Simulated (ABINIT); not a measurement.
## A GW chain in ABINIT: KIO3 (R3c)

Wanted: ground state, empty states, screening and self-energy for KIO3 (R3c).

Program: ABINIT 10.8.3. Level of theory: PBEsol and many-body steps on it, plane waves. Results are calculated unless marked as measured.

Report form: the programs' logs are mostly left out.

## (1) Starting point

It takes space group R3c (No. 161, trigonal). The conventional cell has a = 6.281 Å, b = 6.281 Å, c = 15.409 Å, α = 90.00°, β = 90.00°, γ = 120.00°. Nearest to K lie 12 O at 2.83 to 3.53 Å. Nearest to I lie 3 O at 1.82 Å. O has 2 I at 1.82 to 2.71 Å and 4 K at 2.83 to 3.53 Å nearest. Farther neighbours and most contacts between anions are not listed.

The cell and positions are those that the Materials Project relaxed with its own functionals (PBE, PBE+U or r2SCAN), kept fixed. Spin-orbit coupling is left out unless a step names it.

## (2) Ground state

This step: ABINIT 10.8.3; DFT, PBEsol, plane waves, norm-conserving pseudopotentials.

The ground-state density comes first.

run.abi reads:

```
acell 3*1.0 Angstrom
rprim 
  3.140576631896 1.813212763813 5.136469555108
  -3.140576631896 1.813212763813 5.136469555108
  0.000000000000 -3.626425527694 5.136469555084
ntypat 3
znucl 19 53 8
natom 10
typat 1 1 2 2 3 3 3 3 3 3
xred 
  0.245790140000 0.245790140000 0.245790140000
  0.745790140000 0.745790140000 0.745790140000
  0.995903270000 0.995903270000 0.995903270000
  0.495903270000 0.495903270000 0.495903270000
  0.227187760000 0.740064830000 0.853433150000
  0.853433150000 0.227187760000 0.740064830000
  0.740064830000 0.853433150000 0.227187760000
  0.727187760000 0.353433150000 0.240064830000
  0.240064830000 0.727187760000 0.353433150000
  0.353433150000 0.240064830000 0.727187760000
pp_dirpath "pseudos"
pseudos "K.upf, I.upf, O.upf"
ecut 36
ngkpt 4 4 4
nshiftk 1
shiftk 0 0 0
kptopt 1
chksymbreak 0
nband 43
occopt 1
tolvrs 1e-10
nstep 60
prtwf 0
optforces 0
optstress 0
indata_prefix "in"
outdata_prefix "out"
tmpdata_prefix "tmp"
```

The run is started by

```
> OMP_NUM_THREADS=1 mpirun -n 8 abinit run.abi > log
```

The job ended after 2.9 min (8 MPI ranks of Arm Neoverse N1, shared host; peak memory 1.5 GiB; 23 min of CPU time).

Numbers from this step:

```yaml
total_energy: -5024.3836 eV
gap: 2.808 eV
k_of_the_valence_top: 0, 0, 0
k_of_the_conduction_bottom: 0, 0, 0
least_direct_gap: 2.808 eV
```

The gap is direct, at Γ.

## (3) Bands along the symmetry lines

The cheap functional maps the bands first; the places of the edges decide which points the dearer methods must see.

Changes to run.abi since step 2:

```diff
@@ -23,14 +23,45 @@
 ecut 36
-ngkpt 4 4 4
-nshiftk 1
-shiftk 0 0 0
-kptopt 1
-chksymbreak 0
-nband 43
-occopt 1
-tolvrs 1e-10
-nstep 60
+iscf -2
+irdden 1
+kptopt 0
+nkpt 31
+kpt 
+  0.00000000 0.00000000 0.00000000
+  0.12500000 0.12500000 0.12500000
+  0.25000000 0.25000000 0.25000000
+  0.37500000 0.37500000 0.37500000
+  0.50000000 0.50000000 0.50000000
+  0.56256427 0.43743573 0.50000000
+  0.62512854 0.37487146 0.50000000
+  0.68769282 0.31230718 0.50000000
+  0.75025709 0.24974291 0.50000000
+  0.50000000 -0.24974291 0.24974291
+  0.50000000 -0.18730718 0.18730718
+  0.50000000 -0.12487146 0.12487146
+  0.50000000 -0.06243573 0.06243573
+  0.50000000 0.00000000 0.00000000
+  0.37500000 0.00000000 0.00000000
+  0.25000000 0.00000000 0.00000000
+  0.12500000 0.00000000 0.00000000
+  0.00000000 0.00000000 0.00000000
+  0.09371786 -0.09371786 0.00000000
+  0.18743572 -0.18743572 0.00000000
+  0.28115359 -0.28115359 0.00000000
+  0.37487145 -0.37487145 0.00000000
+  0.62512855 0.00000000 0.37487145
+  0.59384641 0.00000000 0.40615359
+  0.56256427 0.00000000 0.43743572
+  0.53128214 0.00000000 0.46871786
+  0.50000000 0.00000000 0.50000000
+  0.37500000 0.00000000 0.37500000
+  0.25000000 0.00000000 0.25000000
+  0.12500000 0.00000000 0.12500000
+  0.00000000 0.00000000 0.00000000
+istwfk *1
+nband 41
+nbdbuf 2
+tolwfr 1e-08
+nstep 40
 prtwf 0
-optforces 0
-optstress 0
+prtvol 0
 indata_prefix "in"
```

Elapsed: 2.7 min, on 8 MPI ranks; peak memory 1 GiB; 22 min of CPU time.

This step gave:

```
gap                        : 2.808 eV
k of the valence top       : 0, 0, 0
k of the conduction bottom : 0, 0, 0
least direct gap           : 2.808 eV
```

The gap is 2.808 eV, as in the run before at this level.

Electronic bands along the path, in eV, zero at the top of the highest filled band:

```csv
point,band 31,band 32,band 33,band 34,band 35,band 36,band 37,band 38
Γ,-0.93,-0.93,-0.57,0.00,2.81,2.81,4.38,5.43
halfway,-1.03,-1.03,-0.58,-0.28,3.42,3.42,4.76,5.58
T,-1.16,-1.16,-0.56,-0.56,4.79,4.79,4.79,4.79
halfway,-1.11,-1.11,-0.60,-0.60,4.14,4.14,5.08,5.08
H2,-0.95,-0.95,-0.61,-0.61,3.85,3.85,5.18,5.18
jump to H0,-0.95,-0.95,-0.61,-0.61,3.85,3.85,5.18,5.18
halfway,-0.87,-0.87,-0.58,-0.58,4.15,4.15,5.15,5.15
L,-0.85,-0.85,-0.57,-0.57,4.65,4.65,4.89,4.89
halfway,-1.01,-0.89,-0.65,-0.21,3.41,3.41,4.89,5.65
Γ,-0.93,-0.93,-0.57,0.00,2.81,2.81,4.38,5.43
halfway,-0.94,-0.82,-0.69,-0.27,3.28,3.90,5.16,5.52
S0,-0.96,-0.85,-0.74,-0.48,3.82,4.02,4.57,5.80
jump to S2,-0.96,-0.85,-0.74,-0.48,3.82,4.02,4.57,5.80
halfway,-1.02,-0.91,-0.75,-0.46,3.47,4.13,4.21,6.21
F,-1.04,-0.99,-0.68,-0.48,3.33,4.08,4.17,6.27
halfway,-1.05,-0.95,-0.63,-0.25,3.06,3.63,5.16,5.35
Γ,-0.93,-0.93,-0.57,0.00,2.81,2.81,4.38,5.43
```

## (4) Empty states on the mesh, 2×2×2 mesh, 214 bands

The sums over transitions need many empty states on a uniform mesh; this step solves for them.

run.abi reads:

```
acell 3*1.0 Angstrom
rprim 
  3.140576631896 1.813212763813 5.136469555108
  -3.140576631896 1.813212763813 5.136469555108
  0.000000000000 -3.626425527694 5.136469555084
ntypat 3
znucl 19 53 8
natom 10
typat 1 1 2 2 3 3 3 3 3 3
xred 
  0.245790140000 0.245790140000 0.245790140000
  0.745790140000 0.745790140000 0.745790140000
  0.995903270000 0.995903270000 0.995903270000
  0.495903270000 0.495903270000 0.495903270000
  0.227187760000 0.740064830000 0.853433150000
  0.853433150000 0.227187760000 0.740064830000
  0.740064830000 0.853433150000 0.227187760000
  0.727187760000 0.353433150000 0.240064830000
  0.240064830000 0.727187760000 0.353433150000
  0.353433150000 0.240064830000 0.727187760000
pp_dirpath "pseudos"
pseudos "K.upf, I.upf, O.upf"
ecut 36
ngkpt 2 2 2
nshiftk 1
shiftk 0 0 0
kptopt 1
chksymbreak 0
iscf -2
irdden 1
istwfk *1
nband 214
nbdbuf 18
tolwfr 1e-09
nstep 60
prtvol 0
indata_prefix "in"
outdata_prefix "out"
tmpdata_prefix "tmp"
```

The run is started by

```
> OMP_NUM_THREADS=2 mpirun -n 4 abinit run.abi > log
```

The job ended after 2.6 min (4 MPI ranks; peak memory 0.59 GiB).

Numbers from this step:

* gap: 2.808 eV
* k of the valence top: 0, 0, 0
* k of the conduction bottom: 0, 0, 0
* least direct gap: 2.808 eV
* k points computed: 4
* lowest point of the top converged band, above the valence top: 49.60 eV

On this mesh the gap is 2.808 eV.

## (5) Screening, 2×2×2 mesh, 196 bands, screening to 130.6 eV

The RPA dielectric matrix is built and inverted for each q.

This step: RPA screening on PBEsol, plane waves, norm-conserving pseudopotentials.

Changes to run.abi since step 4:

```diff
@@ -28,10 +28,11 @@
 chksymbreak 0
-iscf -2
-irdden 1
 istwfk *1
-nband 214
-nbdbuf 18
-tolwfr 1e-09
-nstep 60
-prtvol 0
+occopt 1
+irdwfk 1
+optdriver 3
+nband 196
+ecuteps 4.8
+inclvkb 2
+awtr 1
+symchi 1
 indata_prefix "in"
```

The run is started by

```
> OMP_NUM_THREADS=1 mpirun -n 8 abinit run.abi > log
```

Elapsed: 2.6 min, on 8 MPI ranks; peak memory 5 GiB.

Numbers from this step:

| Item | Value |
| --- | --- |
| ε∞ with local fields, on this mesh, along the program's q direction | 3.441 |
| the same without local fields | 4.086 |
| plasma frequency | 23.11 eV |
| plane waves in the screening matrix | 609 |

Local fields lower ε∞ by 16 %. On a Γ-centred mesh this coarse the value itself is usually too large, while a short band sum pulls it down.

## (6) Self-energy, 2×2×2 mesh, 196 bands, screening to 130.6 eV

The self-energy is evaluated for the states that the input lists, and the levels follow from it, in one-shot runs by the linearised quasiparticle equation.

This step: G0W0 on PBEsol, plane waves, norm-conserving pseudopotentials.

Changes to run.abi since step 5:

```diff
@@ -31,8 +31,15 @@
 irdwfk 1
-optdriver 3
+optdriver 4
 nband 196
+gwcalctyp 0
+ecutsigx 36
+symsigma 1
+nkptgw 1
+kptgw 
+  0.0000000000 0.0000000000 0.0000000000
+bdgw 
+  33 36
 ecuteps 4.8
-inclvkb 2
-awtr 1
-symchi 1
+irdscr 1
+ppmodel 1
 indata_prefix "in"
```

The job ended after 20 s (8 MPI ranks; peak memory 3 GiB; 2.6 min of CPU time).

This step gave:

```yaml
g0w0_gap_on_the_points_computed: 4.475 eV
starting_gap_on_the_mesh: 2.808 eV
k_of_the_valence_top: 0, 0, 0
k_of_the_conduction_bottom: 0, 0, 0
z_at_the_valence_top: 0.794
z_at_the_conduction_bottom: 0.82
least_direct_g0w0_gap_on_the_computed_points: 4.475 eV
```

The gap on the mesh goes from 2.81 eV to 4.47 eV, a correction of +1.67 eV.

Limits: finite bands, cutoff and mesh; no spin-orbit coupling; coarse k mesh. v1 is the top filled band, c1 the lowest empty one. The levels before and after the correction (eV, zero at the valence-band top of each column):

|  | conduction bottom | valence top |
| --- | --- | --- |
| Kohn-Sham | 2.81 | 0.00 |
| G0W0 | 4.47 | 0.00 |

```
             level  energy (eV)
Kohn-Sham     Γ v2       -0.573
Kohn-Sham     Γ v1        0.000
Kohn-Sham  Γ c1-c2        2.808
     G0W0     Γ v2       -0.595
     G0W0     Γ v1        0.000
     G0W0  Γ c1-c2        4.475
```

## (7) Where the time went

Times are wall times on the hardware named with each run, good to a factor of about two.

```
                          step     time  share  memory (GiB)
                  ground state  2.9 min   26 %           1.5
bands along the symmetry lines  2.7 min   24 %           1.0
      empty states on the mesh  2.6 min   23 %          0.59
                     screening  2.6 min   23 %           5.0
                   self-energy     20 s    3 %           3.0
```

## (8) Summary of results

| Property | Result |
| --- | --- |
| PBEsol gap | 2.81 eV, direct |
| G0W0 gap on the mesh | 4.47 eV |
| GW settings | 2×2×2 mesh, 196 bands, screening to 130.6 eV, Godby-Needs plasmon pole |
| known limits | not at the basis limit; no spin-orbit coupling; coarse k mesh |

In words: G0W0 moves the gap on the mesh from 2.81 eV to 4.47 eV (+1.67 eV), with Z of 0.79 and 0.82 at the edges. Local fields lower the RPA ε∞ on this mesh from 4.09 to 3.44; a Γ-centred mesh this coarse tends to raise both, most where the direct gap is narrow, while a short band sum lowers them. Only 1 of the mesh's irreducible points was corrected, so a valley elsewhere could overtake. Bands and cutoff are finite, so the gap is not at the basis limit. The miss can reach some tenths of an eV and take either sign; the mesh is an error of its own. In the G0W0 run levels were corrected at 1 k point alone, so a gap called «on the mesh» is the least over those, and an edge elsewhere would be missed. The 2×2×2 mesh is coarse for this cell, which bears on the long-range parts of exchange and screening. The many-body steps are scalar-relativistic: spin-orbit coupling is not in them.

[Paths, hosts, dates, memory and timing lines, banners, echoed tables and standing remarks are left out of the program output.]

[Logs are printed without paths, hosts, clocks, repeated set-up lines and the standing remarks that a program may print on its own settings, such as how far it seeks lower states.]

[Runs of the session that timed out or met a known fault of the program may be left out.]

[Hosts, paths, dates, database ids (printed as entryN), source tags and the programs' standing remarks are cut or masked in the printed files.]

[G0W0 gaps are taken among the corrected bands and points alone; a level outside them can change the order at an edge.]

[Where the unnamed code stands beside ABINIT at settings called matched, ABINIT's density can come from a denser mesh and the files from another edition; pairs whose starting gaps differed by over 0.03 eV were left out, so agreement reads better than it is.]
